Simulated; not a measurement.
# Charge state +1 of Li_i (void) in ZnS (F-43m)

Wanted: the geometry of Li_i (void) at charge +1 in ZnS (F-43m), and the states that it brings. We take a cell of 54 host atoms with 1 Li put in.

Method: plane-wave PAW DFT, r2SCAN; relaxation and single points of a defect supercell at fixed charge in a uniform background.

## 1. The structure

The cell holds 55 atoms: 27 Zn, 27 S and 1 Li. Cell: a = 11.435 Å, b = 11.435 Å, c = 11.435 Å, α = 60.0°, β = 60.0°, γ = 60.0°. It derives from ZnS (space group F-43m). Nearest the centre at fractional (0.083, 0.750, 0.750): Li55 at 0.00 Å, Zn17 at 2.33 Å, Zn13 at 2.33 Å, Zn5 at 2.33 Å, Zn35 at 2.33 Å, S52 at 2.70 Å, S48 at 2.70 Å, S54 at 2.70 Å. The cell carries charge +1.

Known beforehand: the electronic dielectric constant, 6.09, and the static one, 9.21, computed on the host (DFPT, PBEsol, on the r2SCAN cell), and a cell off the functional's own equilibrium shifts the ionic part.

The cell's shortest repeat is 11.4 Å.

## 2. Geometry, r2SCAN

Each atom starts 0.05 Å or so off its site in a random direction: a symmetric start keeps its symmetry, and would miss off-centre moves and Jahn–Teller distortions. Forces are taken at one point at (¼, ¼, ¼). The cell holds 1 electron fewer than the neutral one, with a uniform background that keeps it neutral on the whole.

File qp1.relax/input.yaml:

```yaml
crystal:
  lattice:
    - [0.0, 8.08548368, 8.08548368]
    - [8.08548368, 0.0, 8.08548368]
    - [8.08548368, 8.08548368, 0.0]
  atoms:
    - { symbol: Zn, position: [0.0, 0.0, 0.0] }
    - { symbol: S, position: [0.25, 0.25, 0.25] }
    - { symbol: Zn, position: [0.0, 0.0, 0.33333333] }
    - { symbol: S, position: [0.25, 0.25, 0.58333333] }
    - { symbol: Zn, position: [0.0, 0.0, 0.66666667] }
    - { symbol: S, position: [0.25, 0.25, 0.91666667] }
    - { symbol: Zn, position: [0.0, 0.33333333, 0.0] }
    - { symbol: S, position: [0.25, 0.58333333, 0.25] }
    - { symbol: Zn, position: [0.0, 0.33333333, 0.33333333] }
    - { symbol: S, position: [0.25, 0.58333333, 0.58333333] }
    - { symbol: Zn, position: [0.0, 0.33333333, 0.66666667] }
    - { symbol: S, position: [0.25, 0.58333333, 0.91666667] }
    - { symbol: Zn, position: [0.0, 0.66666667, 0.0] }
    - { symbol: S, position: [0.25, 0.91666667, 0.25] }
    - { symbol: Zn, position: [0.0, 0.66666667, 0.33333333] }
    - { symbol: S, position: [0.25, 0.91666667, 0.58333333] }
    - { symbol: Zn, position: [0.0, 0.66666667, 0.66666667] }
    - { symbol: S, position: [0.25, 0.91666667, 0.91666667] }
    - { symbol: Zn, position: [0.33333333, 0.0, 0.0] }
    - { symbol: S, position: [0.58333333, 0.25, 0.25] }
    - { symbol: Zn, position: [0.33333333, 0.0, 0.33333333] }
    - { symbol: S, position: [0.58333333, 0.25, 0.58333333] }
    - { symbol: Zn, position: [0.33333333, 0.0, 0.66666667] }
    - { symbol: S, position: [0.58333333, 0.25, 0.91666667] }
    - { symbol: Zn, position: [0.33333333, 0.33333333, 0.0] }
    - { symbol: S, position: [0.58333333, 0.58333333, 0.25] }
    - { symbol: Zn, position: [0.33333333, 0.33333333, 0.33333333] }
    - { symbol: S, position: [0.58333333, 0.58333333, 0.58333333] }
    - { symbol: Zn, position: [0.33333333, 0.33333333, 0.66666667] }
    - { symbol: S, position: [0.58333333, 0.58333333, 0.91666667] }
    - { symbol: Zn, position: [0.33333333, 0.66666667, 0.0] }
    - { symbol: S, position: [0.58333333, 0.91666667, 0.25] }
    - { symbol: Zn, position: [0.33333333, 0.66666667, 0.33333333] }
    - { symbol: S, position: [0.58333333, 0.91666667, 0.58333333] }
    - { symbol: Zn, position: [0.33333333, 0.66666667, 0.66666667] }
    - { symbol: S, position: [0.58333333, 0.91666667, 0.91666667] }
    - { symbol: Zn, position: [0.66666667, 0.0, 0.0] }
    - { symbol: S, position: [0.91666667, 0.25, 0.25] }
    - { symbol: Zn, position: [0.66666667, 0.0, 0.33333333] }
    - { symbol: S, position: [0.91666667, 0.25, 0.58333333] }
    - { symbol: Zn, position: [0.66666667, 0.0, 0.66666667] }
    - { symbol: S, position: [0.91666667, 0.25, 0.91666667] }
    - { symbol: Zn, position: [0.66666667, 0.33333333, 0.0] }
    - { symbol: S, position: [0.91666667, 0.58333333, 0.25] }
    - { symbol: Zn, position: [0.66666667, 0.33333333, 0.33333333] }
    - { symbol: S, position: [0.91666667, 0.58333333, 0.58333333] }
    - { symbol: Zn, position: [0.66666667, 0.33333333, 0.66666667] }
    - { symbol: S, position: [0.91666667, 0.58333333, 0.91666667] }
    - { symbol: Zn, position: [0.66666667, 0.66666667, 0.0] }
    - { symbol: S, position: [0.91666667, 0.91666667, 0.25] }
    - { symbol: Zn, position: [0.66666667, 0.66666667, 0.33333333] }
    - { symbol: S, position: [0.91666667, 0.91666667, 0.58333333] }
    - { symbol: Zn, position: [0.66666667, 0.66666667, 0.66666667] }
    - { symbol: S, position: [0.91666667, 0.91666667, 0.91666667] }
    - { symbol: Li, position: [0.083333, 0.75, 0.75] }
  host:
    repeats: [3, 3, 3]
    atoms:
      - { symbol: Zn, position: [0.0, 0.0, 0.0] }
      - { symbol: S, position: [0.75, 0.75, 0.75] }
total_charge: 1
basis:
  ecutwfc: 500
  xc_grid: 2
hamiltonian:
  xc: r2scan
  pseudopotentials: { kind: paw, paw: { folder: soft_1 } }
kpoints:
  mp_grid: { grid: [1, 1, 1], shift: [0.25, 0.25, 0.25] }
scf:
  occupations: { method: fixed }
  max_iter: 60
output:
  forces: true
  charged_corrections:
    epsilon: 6.09
    static_epsilon: 9.21
    defect_position: [0.083333, 0.75, 0.75]
relax:
  f_tol: 0.02
  max_steps: 80
  random_displacement: { amplitude: 0.05, seed: 9530 }
checkpoint:
  write: "../qp1.relax.run"
  compress: false
  write_wavefunctions: true
  write_every: 100000
```

Run with:

```console
$ dft run input.yaml --threads 4 --pin off --max-ram 15073MiB --backend cpu --events-out ev --progress --plain --runs-dir out
```

Numbers of over 12 decimals in the logs are rounded to 6 here.

The log of the run:

```text
[... repeated set-up lines and file paths are left out, and long positions are rounded to six places ...]
Engine: dft, aarch64-unknown-linux-gnu
Pseudopotentials: kind: paw
Pseudopotential: Zn, paw, valence charge 12, recommended cutoff 500 eV (meta_gga), soft_1/Zn.paw
Pseudopotential: S, paw, valence charge 6, recommended cutoff 500 eV (meta_gga), soft_1/S.paw
Pseudopotential: Li, paw, valence charge 3, recommended cutoff 500 eV (meta_gga), soft_1/Li.paw
Functional definition: r2SCAN
  parameter k0 = 0.174
  parameter k1 = 0.065
  parameter a1 = 4.9479
  exchange = r2scan_x(k0 = k0, k1 = k1, a1 = a1)
  correlation = r2scan_c
Crystal: 55 atoms, lattice volume = 1057.178 Å³
Basis set: ecut = 500 eV, 26813 PW (Γ), exchange–correlation on 180×180×180 points (8 copies of the dense FFT grid, shifted against one another)
Bands: 299, of which v1, the nominal top of the filled ones, is band 244 counted from 1 (243 counted from 0)
Symmetry: 1 space group operations
k-points: 1
Non-local potential: Zn, projectors of the file, l = 0: 2, l = 1: 2, l = 2: 3, l = 3: 1
Non-local potential: S, projectors of the file, l = 0: 2, l = 1: 2, l = 2: 1
Non-local potential: Li, projectors of the file, l = 0: 3, l = 1: 2, l = 2: 1
PAW form: soft (Blöchl's): semilocal exchange-correlation on the pseudo side does not see the compensation charge
PAW frozen core: Zn, regenerated for the run's functional (the file was generated under x = pbe(κ = 0.804, μ = 0.219515), c = pbe(β = 0.066725))
PAW frozen core: S, regenerated for the run's functional (the file was generated under x = pbe(κ = 0.804, μ = 0.219515), c = pbe(β = 0.066725))
PAW one-centre angular grid: Zn, 590 points (default); XC on 160 Gauss nodes
PAW one-centre angular grid: S, 302 points (default); XC on 160 Gauss nodes
PAW one-centre angular grid: Li, 302 points (default); XC on 295 of its mesh's 2161 points in the sphere
Initial density: superposition of atomic densities (chi_scale 0.1, normalization cell, long waves kept (reshape's long-wave potential 0.09 eV rms))
Initial wavefunctions: pseudopotential atomic-orbital guess
Functional: x = r2scan, c = r2scan; τ floored in thin density (d = 2e-4 eV/Å³)
SCF iter   1: F=—  HF=-114515.890431 eV  |F-HF|=—  |Δ(HF+E_count)|=         —  Δρ=6.22e-2  dr2=2.29e1  dr2_τ=4.05e-1  ethr=3.10e-3  ⟨swp⟩=5.0  Hψ=1092  notcnv=0  defer=50
preconditioner: auto → Resta (q_TF=auto, 2.398 Å⁻¹)  ε∞=5.3  [insulator: Δε(μ)=3.186 eV  Ē_g=12.112 eV  n_scr=258 (ndim 8)  ℏωp=25.2 eV  f_vac=0.000  ε∞_Penn≈5.3]
SCF iter   2: F=—  HF=-114512.321841 eV  |F-HF|=—  |Δ(HF+E_count)|=    3.57e0  Δρ=1.88e-2  dr2=3.50e0  dr2_τ=5.50e-2  ethr=3.10e-3  ⟨swp⟩=2.0  Hψ=547  notcnv=0  defer=52
SCF iter   3: F=—  HF=-114512.279815 eV  |F-HF|=—  |Δ(HF+E_count)|=   4.20e-2  Δρ=1.38e-2  dr2=1.52e0  dr2_τ=1.33e-2  ethr=7.17e-4  ⟨swp⟩=2.0  Hψ=544  notcnv=0  defer=53
SCF iter   4: F=—  HF=-114512.267214 eV  |F-HF|=—  |Δ(HF+E_count)|=   1.26e-2  Δρ=4.60e-3  dr2=1.41e-1  dr2_τ=1.39e-3  ethr=3.12e-4  ⟨swp⟩=3.0  Hψ=468  notcnv=0  defer=53
SCF iter   5: F=—  HF=-114512.294207 eV  |F-HF|=—  |Δ(HF+E_count)|=   2.70e-2  Δρ=1.74e-3  dr2=1.63e-2  dr2_τ=3.94e-4  ethr=2.90e-5  ⟨swp⟩=3.0  Hψ=545  notcnv=0  defer=53
SCF iter   6: F=—  HF=-114512.292669 eV  |F-HF|=—  |Δ(HF+E_count)|=   1.54e-3  Δρ=7.83e-4  dr2=3.57e-3  dr2_τ=3.63e-5  ethr=3.35e-6  ⟨swp⟩=2.0  Hψ=467  notcnv=0  defer=53
SCF iter   7: F=—  HF=-114512.293299 eV  |F-HF|=—  |Δ(HF+E_count)|=   6.30e-4  Δρ=2.83e-4  dr2=6.36e-4  dr2_τ=7.85e-6  ethr=7.31e-7  ⟨swp⟩=2.0  Hψ=422  notcnv=0  defer=53
SCF iter   8: F=—  HF=-114512.293452 eV  |F-HF|=—  |Δ(HF+E_count)|=   1.53e-4  Δρ=6.20e-5  dr2=2.12e-5  dr2_τ=4.71e-7  ethr=1.30e-7  ⟨swp⟩=2.0  Hψ=461  notcnv=0  defer=53
SCF iter   9: F=-114512.293457 eV  HF=-114512.293471 eV  |F-HF|=1.41e-5  |Δ(HF+E_count)|=   1.90e-5  Δρ=4.32e-5  dr2=9.60e-6  dr2_τ=1.40e-7  ethr=2.05e-9  ⟨swp⟩=5.0  Hψ=1250  notcnv=0
SCF 1 converged in 9 iterations: F = -114512.293457 eV  dr2 = 9.60e-6
  greatest PAW one-centre occupation: 0.999 electrons in one spin orbital (limit 2), on the Li atom at site 54 (counted from 0), in its partial waves of l = 0
relax step   1: F+E_penalty+E_count = -114512.29345707 eV  Δ(F+E_penalty+E_count) = +0.000e0 eV  max|allowed force component| = 1.095e0 eV/Å  Δτ_max = 0.0000 Å  (9 SCF iters, dr2 threshold 1.00e-5 eV, accepted)
[... the SCF cycles and remarks between the steps are left out from here to the last step ...]
relax step   2: F+E_penalty+E_count = -114513.02461288 eV  Δ(F+E_penalty+E_count) = -7.312e-1 eV  max|allowed force component| = 5.649e-1 eV/Å  Δτ_max = 0.0937 Å  (6 SCF iters, dr2 threshold 7.49e-5 eV, accepted)
relax step   3: F+E_penalty+E_count = -114513.24571284 eV  Δ(F+E_penalty+E_count) = -2.211e-1 eV  max|allowed force component| = 5.040e-2 eV/Å  Δτ_max = 0.0764 Å  (6 SCF iters, dr2 threshold 1.99e-5 eV, accepted)
SCF iter   1: F=—  HF=-114513.242792 eV  |F-HF|=—  |Δ(HF+E_count)|=         —  Δρ=5.24e-4  dr2=1.96e-3  dr2_τ=5.52e-3  ethr=5.88e-6  ⟨swp⟩=6.0  Hψ=748  notcnv=0  defer=53
SCF iter   2: F=—  HF=-114513.247412 eV  |F-HF|=—  |Δ(HF+E_count)|=   4.62e-3  Δρ=2.69e-4  dr2=3.34e-4  dr2_τ=1.16e-5  ethr=4.01e-7  ⟨swp⟩=3.0  Hψ=593  notcnv=0  defer=53
SCF iter   3: F=—  HF=-114513.247489 eV  |F-HF|=—  |Δ(HF+E_count)|=   7.72e-5  Δρ=9.08e-5  dr2=5.10e-5  dr2_τ=1.34e-6  ethr=6.85e-8  ⟨swp⟩=2.0  Hψ=439  notcnv=0  defer=53
SCF iter   4: F=—  HF=-114513.248126 eV  |F-HF|=—  |Δ(HF+E_count)|=   6.38e-4  Δρ=4.85e-5  dr2=1.50e-5  dr2_τ=1.84e-7  ethr=1.05e-8  ⟨swp⟩=2.0  Hψ=495  notcnv=0  defer=53
SCF iter   5: F=—  HF=-114513.248120 eV  |F-HF|=—  |Δ(HF+E_count)|=   6.38e-6  Δρ=1.13e-5  dr2=2.21e-6  dr2_τ=2.45e-8  ethr=3.08e-9  ⟨swp⟩=2.0  Hψ=468  notcnv=0  defer=53
SCF iter   6: F=—  HF=-114513.248120 eV  |F-HF|=—  |Δ(HF+E_count)|=   1.74e-7  Δρ=2.90e-6  dr2=1.00e-7  dr2_τ=3.43e-9  ethr=2.05e-11  ⟨swp⟩=4.0  Hψ=1442  notcnv=0
SCF iter   7: F=-114513.248120 eV  HF=-114513.248120 eV  |F-HF|=5.41e-9  |Δ(HF+E_count)|=   1.16e-8  Δρ=1.10e-6  dr2=1.22e-8  dr2_τ=3.54e-10  ethr=2.05e-11  ⟨swp⟩=4.0  Hψ=1006  notcnv=0
SCF 4 converged in 7 iterations: F = -114513.248120 eV  dr2 = 1.22e-8
relax step   4: F+E_penalty+E_count = -114513.24812016 eV  Δ(F+E_penalty+E_count) = -2.407e-3 eV  max|allowed force component| = 1.319e-2 eV/Å  Δτ_max = 0.0088 Å  (7 SCF iters, accepted)
NSCF: frozen V_eff on 1 k-points
the band table was solved once a step of the walk had ended and its energy, with any forces and stress, was formed, with the checks that follow a solve (1320 applications of the Hamiltonian). They found nothing against the state; [...]
iter 1 solved again at ethr=2.49e-12 eV; its pass at ethr=3.10e-3 eV (dr2=1.21e-8 eV) is discarded
SCF iter   1: F=—  HF=-114513.248120 eV  |F-HF|=—  |Δ(HF+E_count)|=         —  Δρ=1.10e-6  dr2=1.22e-8  dr2_τ=3.55e-10  ethr=2.49e-12  ⟨swp⟩=2.0  Hψ=1061  notcnv=0
SCF iter   2: F=-114513.248120 eV  HF=-114513.248120 eV  |F-HF|=2.91e-11  |Δ(HF+E_count)|=  2.33e-10  Δρ=6.08e-7  dr2=4.51e-9  dr2_τ=5.51e-11  ethr=2.49e-12  ⟨swp⟩=3.0  Hψ=763  notcnv=0
SCF 5 converged in 2 iterations: F = -114513.248120 eV  dr2 = 4.51e-9
NSCF: frozen V_eff on 1 k-points
the band table was solved once a step of the walk had ended and its energy, with any forces and stress, was formed, with the checks that follow a solve (907 applications of the Hamiltonian). They found nothing against the state; [...]
SCF converged after 2 iterations
Free energy (F): -114513.248120 eV
Harris-Foulkes:  -114513.248120 eV  (|F-HF|=2.91e-11)
Internal energy: -114513.248120 eV  (E = F + TS)
E sigma→0 (E₀):  -114513.248120 eV
Fermi energy:    5.626572 eV
--- Per-component energies (eV) ---
  E_band       = -84.472407
  E_kinetic    = 6817.675718
  E_local      = -61254.104360  (includes V_loc(G=0)·N_el)
  E_nonlocal   = 23217.761160
  E_hartree    = 23410.370690
  E_xc         = -4160.078299
  E_vxc        = -3797.339205  (∫ρ·V_xc dr)
  E_paw        = -68424.803625  (= ΣΔE_a)
  E_vpaw       = -12073.188638  (= ΣTr[D̂ρ^β])
  E_aug_tail   = 0.002020  (compensation charges beyond the density's cutoff)
  E_vtau       = 183.983729  (kinetic-family band-sum trace: ∫τ·v_τ [+ j·A + Jᵃ·Aᵃ] dr)
  E_ewald      = -34112.177068
  E_core_change = -7.894357  (= ΣΔE_core)
  E_smearing   = -0.000000  (= −TS)
  E_closure    = 0.000000  (closes the sum)
  E_deformation_potential = 12.070353  (in the stress; not in F)
  Σ components = -114513.248120   (vs F -114513.248120, Δ=0.00e0)
--- Forces (eV/Å), atoms counted from 1 ---
  atom   1  Zn    -0.00488349     0.00224339    -0.00352246
  atom   2  S      0.00416907     0.00648867     0.00022027
  [... 2 atoms left out ...]
  atom   5  Zn     0.00265788    -0.00297171     0.00436975
  [... 4 atoms left out ...]
  atom  10  S     -0.00744851     0.00216745     0.00247896
  [... 2 atoms left out ...]
  atom  13  Zn    -0.00415680    -0.00092991     0.00005620
  [... 2 atoms left out ...]
  atom  16  S      0.00399294     0.00310702     0.00907704
  atom  17  Zn     0.00139333    -0.00381170     0.00017374
  [... 17 atoms left out ...]
  atom  35  Zn    -0.00504159    -0.00631922    -0.00107716
  [... 12 atoms left out ...]
  atom  48  S      0.00169848     0.00449533    -0.00854628
  [... 3 atoms left out ...]
  atom  52  S      0.00041120    -0.00621557    -0.00009167
  [... 1 atom left out ...]
  atom  54  S      0.00843451     0.00355578     0.00212285
  atom  55  Li     0.00236250    -0.00648560    -0.00120990
  max |Σ_I F_I| component: 8.52e-4 eV/Å
--- Charged-cell corrections in eV (Makov–Payne, q = +1.000 e, ε = 9.210) ---
  F (periodic)     = -114513.248120  (uncorrected; the corrections below are reported, never added to it)
  E_corr1          = +0.221642  (monopole, q²α_M/2εL)
  F Makov-Payne    = -114513.026478  (F + E_corr1; no measured alignment; for a localised charge, not one spread in a band: unchecked)
  no potential alignment in this run, which stands beside a crystal: run the host's input off dft write-host-input, and read the two finished runs by dft place-levels (neither reads a slab, a wire or a sheet, whose cell leaves a vacuum)
--- Band table (eV) ---
  k-point 0: bands = ["-41.5118", "-8.0078", "-7.6198", "-7.4522", [... 291 left out ...] "12.9252", "12.9262", "12.9389", "12.9963"]
--- Relaxed structure (4 steps of the walk, 4 accepted, 0 SCFs on fresh bases) ---
  F+E_penalty+E_count = -114513.24812016 eV   max|allowed force component| = 1.319e-2 eV/Å
  atoms:
    - { symbol: Zn, position: [0.001185, 0.000595, -0.001141] }
    - { symbol: S, position: [0.251211, 0.250690, 0.249193] }
    [... 2 atoms left out ...]
    - { symbol: Zn, position: [-0.006119, 0.019135, 0.659452] }
    [... 4 atoms left out ...]
    - { symbol: S, position: [0.248255, 0.586809, 0.585195] }
    [... 2 atoms left out ...]
    - { symbol: Zn, position: [-0.006238, 0.660933, 0.018024] }
    [... 2 atoms left out ...]
    - { symbol: S, position: [0.248083, 0.915066, 0.585185] }
    - { symbol: Zn, position: [-0.005706, 0.660970, 0.659515] }
    [... 17 atoms left out ...]
    - { symbol: Zn, position: [0.352470, 0.660952, 0.659550] }
    [... 12 atoms left out ...]
    - { symbol: S, position: [0.919787, 0.586802, 0.913539] }
    [... 3 atoms left out ...]
    - { symbol: S, position: [0.919791, 0.915047, 0.585166] }
    [... 1 atom left out ...]
    - { symbol: S, position: [0.919624, 0.915040, 0.913594] }
    - { symbol: Li, position: [0.084270, 0.750497, 0.749645] }
```

Elapsed: 2.5 min, on 4 threads of Arm Neoverse V1, shared host; peak memory 2.9 GiB; 9.7 min of CPU time.

The steps of the relaxation:

```csv
step,energy less that of the first step (eV),largest force component (eV/Å)
1,0.0000,1.0948
2,-0.7312,0.5649
3,-0.9523,0.0504
4,-0.9547,0.0132
```

The atoms that moved most (Å, from the sites as typed, ahead of the random displacement, the mean shift of all atoms taken out):

| atom | dx | dy | dz | length |
| --- | --- | --- | --- | --- |
| Zn17 | -0.104 | -0.101 | -0.102 | 0.177 |
| Zn13 | 0.100 | 0.098 | -0.106 | 0.176 |
| Zn35 | -0.103 | 0.100 | 0.099 | 0.175 |
| Zn5 | 0.097 | -0.105 | 0.096 | 0.172 |
| S44 | 0.047 | 0.049 | -0.042 | 0.080 |
| S28 | -0.041 | 0.048 | 0.048 | 0.079 |
| S46 | -0.045 | -0.045 | -0.045 | 0.078 |
| S40 | 0.048 | -0.040 | 0.046 | 0.078 |

The largest force component ends at 0.0132 eV/Å, within the tolerance of 0.02 eV/Å. The energy fell by 0.95 eV, counted from the randomly displaced start.

Neighbours of Li55 at the end:

```
atom  distance (Å)
Zn35         2.504
Zn13         2.506
 Zn5         2.508
Zn17         2.517
 S12         2.650
 S10         2.653
 S48         2.653
 S16         2.655
 S54         2.656
 S52         2.660
```

(Continued in part 2 of 2.)

[Logs are printed without paths, hosts, clocks, repeated set-up lines and the standing remarks that a program may print on its own settings, such as how far it seeks lower states.]

[Hosts, paths, dates, database ids (printed as entryN), source tags and the programs' standing remarks are cut or masked in the printed files.]

[A defect's name tells the site on which it was built; relaxed atoms can leave that site.]

[For some hosts the program warned that the k-mesh of the response run may be too coarse for force constants and the static dielectric constant; such warnings are not shown here.]
